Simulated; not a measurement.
# Heat capacity at 150 K and zero-point energy of zinc-blende HfN from the edges of its phonon spectrum

Comparing the stability of two polymorphs requires their vibrational energies as well as their static ones. If only the edges of a phonon spectrum are known, how much of the heat capacity and the zero-point energy can be recovered? HfN in space group F-43m, with two atoms in the cell, has the zinc-blende structure. Measurements on the usual rock-salt form do not apply to it, so the quantities sought here are those of its full computed harmonic spectrum.

Hafnium is more than ten times as heavy as nitrogen. The acoustic branches are therefore mainly hafnium motion and the optical branches mainly nitrogen motion, with a wide gap between them. This suggests a separate simple model for each group.

## Two halves of a spectrum

A harmonic mode of wavenumber ν̃ contributes to the heat capacity

k_B x²eˣ/(eˣ − 1)², with x = hcν̃/(k_B T),

and ½hcν̃ to the zero-point energy. There are three modes per atom. Three of the six branches are acoustic and three optical, so each group holds half of the classical 3R per mole of atoms.

**Acoustic half.** The first approximation is a Debye spectrum, with a density of modes proportional to ν̃², cut off at the top of the acoustic branches, ν̃_a. Averaging the mode heat capacity over it gives

C_a = (3R/2) × 3I/x_a³, where I = ∫₀^{x_a} t⁴eᵗ/(eᵗ − 1)² dt.

The mean wavenumber of this spectrum is ¾ν̃_a.

**Optical half.** The second approximation puts all optical modes at one wavenumber, ν̃_E:

C_o = (3R/2) x_E²e^(x_E)/(e^(x_E) − 1)².

The third approximation places ν̃_E between the optical edges:

ν̃_E = (2ν̃₁ + ν̃₂)/3.

This weighting comes from ionic crystals, where two transverse branches lie low and one longitudinal branch lies high. It has weak footing here, because the calculation finds no electronic gap, and conduction electrons screen the long-range field that separates those branches near the zone centre. It serves only as a guess that the modes crowd towards the lower edge.

With half the modes in each group, the zero-point energy per atom is

Z = (3/2)hc(⅜ν̃_a + ½ν̃_E).

## The inputs

| quantity | symbol | value | unit | origin |
| --- | --- | --- | --- | --- |
| top of the acoustic branches | ν~_a | 196.7 | cm⁻¹ | computed [1] |
| bottom of the optical branches | ν~_1 | 494.3 | cm⁻¹ | computed [1] |
| top of the optical branches | ν~_2 | 612.6 | cm⁻¹ | computed [1] |
| temperature | T | 150 | K | chosen condition |
| highest second-lowest frequency over the computed wavevectors (about the top of the transverse acoustic branches) | ν~_TA | 136.0 | cm⁻¹ | computed [1] |
| arithmetic mean frequency of the whole spectrum | ⟨ν~⟩ | 321.3 | cm⁻¹ | computed [1] |

[1] Computed: unnamed code, DFT PBEsol, scalar-relativistic, plane waves, PAW.

Constants: hc/k_B = 1.4388 K per cm⁻¹; R = 8.3145 J/(mol K); 0.12398 meV per cm⁻¹.

All the frequencies come from the linear-response calculation described below.

The runs behind the computed values (settings):

| task | program | k mesh | q mesh or supercell | cutoff | occupations | volume an atom (Å³) | gap on the mesh (eV) |
| --- | --- | --- | --- | --- | --- | --- | --- |
| phonons by linear response | unnamed code | 16×16×16 | 4×4×4 | 420 eV | methfessel-paxton 0.15 eV | 14.409 | none |

## Heat capacity from the edges

The reduced acoustic cut-off is

x_a = 1.4388 × 196.7/150 = 1.887.

The integral is found by Simpson's rule with eight equal intervals. Each integrand below is multiplied by its weight, the products are added, and the sum is multiplied by a third of the step. At t = 0 the integrand takes its limiting value, zero.

Integrand t⁴eᵗ/(eᵗ − 1)² at 9 even points from 0 to the upper limit (arithmetic):

| t | integrand | Simpson weight |
| --- | --- | --- |
| 0 | 0 | 1 |
| 0.2359 | 0.05538 | 4 |
| 0.4718 | 0.2185 | 2 |
| 0.7076 | 0.4804 | 4 |
| 0.9435 | 0.8270 | 2 |
| 1.179 | 1.240 | 4 |
| 1.415 | 1.700 | 2 |
| 1.651 | 2.183 | 4 |
| 1.887 | 2.669 | 1 |

The result is I = 1.887. Its agreement with x_a to four figures is an accident. Then

C_a = 1.5 × 8.3145 × 3 × 1.887/1.887³ = 10.51 J/(mol K).

For the optical half,

ν̃_E = (2 × 494.3 + 612.6)/3 = 533.7 cm⁻¹,

x_E = 1.4388 × 533.7/150 = 5.119.

With e^(5.119) = 167.2 and (167.2 − 1)² = 27610,

C_o = 1.5 × 8.3145 × 5.119² × 167.2/27610 = 1.979 J/(mol K).

The edges alone therefore give, per mole of atoms,

C_V = 10.51 + 1.979 = 12.49 J/(mol K).

The acoustic modes are close to their classical limit, while the optical modes are still largely frozen.

## Zero-point energy from the edges

The bracket in the formula for Z is the mean wavenumber of the model spectrum:

⅜ × 196.7 + ½ × 533.7 = 340.6 cm⁻¹.

Hence

Z = 1.5 × 0.12398 × 340.6 = 63.34 meV per atom.

## Corrections from two further frequencies

The table holds two frequencies that the edge model has not used, and both show that it is too stiff.

**Transverse acoustic branches.** These end near 136.0 cm⁻¹, well below the common cut-off of 196.7 cm⁻¹. For small x the mode heat capacity is k_B(1 − x²/12 + …), so the shortfall of a Debye branch from its classical value grows roughly as the square of its cut-off. The acoustic shortfall is now about 12.5 − 10.5 = 2.0 J/(mol K). Giving two of the three branches the lower cut-off multiplies it by

[1 + 2 × (136.0/196.7)²]/3 ≈ 0.65.

It falls to about 1.3 J/(mol K), which raises C_a by about 0.7 J/(mol K).

**Mean frequency.** The model mean exceeds that of the whole computed spectrum by

340.6 − 321.3 ≈ 19 cm⁻¹.

The lower transverse cut-off reduces the acoustic mean by ¾ × ⅔ × (196.7 − 136.0) ≈ 30 cm⁻¹, and so the mean of the whole spectrum by about 15 cm⁻¹. That explains most of the excess. If the remaining 4 cm⁻¹ or so belongs to the optical half, ν̃_E should be about 8 cm⁻¹ lower. At large x, C_o varies as x²e⁻ˣ, so a 1% fall in frequency raises it by about 3%. The gain is about 0.1 J/(mol K), so the two corrections together raise the heat capacity above the edge value of 12.49 J/(mol K) by

0.7 + 0.1 = 0.8 J/(mol K).

For the zero-point energy, the same difference in the mean gives a correction of

1.5 × 0.12398 × (340.6 − 321.3) ≈ 3.6 meV,

which lowers Z from 63.34 to about 60 meV per atom. This is no independent prediction: the harmonic zero-point energy is exactly (3/2)hc⟨ν̃⟩, so the mean frequency already contains the answer. The genuine estimate from the edges is 63.34 meV, and the mean shows it to be about 6% too high.

## Committed values

- **Heat capacity at 150 K: (12.49 + 0.8) ± 0.3 J/(mol K), per mole of atoms.** The error bar covers the unknown shapes of the branches and the use of one cut-off for both transverse acoustic branches. Errors in dividing the mean between the two halves partly cancel: moving the acoustic mean up by 10 cm⁻¹ and the optical mean down by as much changes C_V by only about 0.1 J/(mol K).
- **Zero-point energy: 60 ± 1 meV per atom.** The error bar allows for rounding and for a possible difference in how the wavevectors are sampled in the mean and in the full sum.

Both error bars refer to the harmonic sum over the same computed spectrum. They do not cover errors of the density functional, anharmonicity or the heat capacity of the conduction electrons, all of which would enter a comparison with a real sample.

## Both bars held, but only one was tested

| quantity | estimate | reference | unit | estimate less reference |
| --- | --- | --- | --- | --- |
| heat capacity at 150 K, against the sum over the full harmonic spectrum | 12.49 | 13.21 (a) | J/(mol K) | −0.72 (−5.5 %) |
| zero-point energy an atom, against the sum over the full harmonic spectrum | 63.34 | 59.76 (a) | meV | +3.6 (+6.0 %) |

(a) Full calculation, as in [1].

The table compares the full sums with the edge-only estimates, not with the committed values. The committed heat capacity lies 0.8 ± 0.3 J/(mol K) above the edge value, and the full sum lies 0.72 J/(mol K) above it, well inside the bar. The committed zero-point energy, 60 ± 1 meV, also agrees, but that is no success of the model: the mean frequency used to correct it already held the answer. For the same reason, the bar of 1 meV was far too wide.

The question asked what follows from the three edges alone. The answer is a heat capacity 5.5% too low and a zero-point energy 6.0% too high, and both edge-only values lie outside the committed bars. The corrections needed two frequencies beyond the edges.

The main cause is the single acoustic cut-off. It belongs to the longitudinal branch, while the two transverse branches end lower. The earlier estimate put its effect at about 0.7 J/(mol K) in heat capacity and about 3 of the 3.6 meV in zero-point energy. In the full spectrum the acoustic modes account for about 0.6 J/(mol K) of the miss in heat capacity. The rest comes from the optical modes, which lie on average about 2% below ν̃_E.

## What limits the estimate

The comparison tests only the simplified shape of the spectrum, because the edges and the full sums come from the same calculation, harmonic and at the static volume. Starting structures for one or more of the runs were taken from the Materials Project.

The model would do worse in the cold. There I tends to a constant and C_a varies as (T/ν̃_a)³, so the result depends on the sound velocities, which the top of the acoustic branches does not fix.

At 150 K the limiting input is ν̃_a, used as a cut-off for all three acoustic branches. The shortfall of C_a from 3R/2 grows roughly as ν̃_a², so a cut-off 10% too high lowers C_V by about 0.4 J/(mol K). The zero-point energy is linear in ν̃_a, and the same error raises it by about 1.4 meV. Averaged over the three branches, the cut-off used here is too high by roughly twice to three times that amount. The zero-point energy responds more strongly to a given percentage error in ν̃_E, about 0.5 meV for 1%, but ν̃_E is too high by only about 2%.

Wall times in the study that this comes from, which may hold more runs than are used here (PBEsol, HfN, 2 atoms, cutoff 420 eV), all on 4 threads of Arm Neoverse V2, shared host:

| run | k-mesh | q-mesh | wall time |
| --- | --- | --- | --- |
| cell relaxation | 14×14×14 | – | 11 s |
| cell relaxation | 16×16×16 | – | 7 s |
| DFPT phonons | 16×16×16 | 4×4×4 | 12 min |
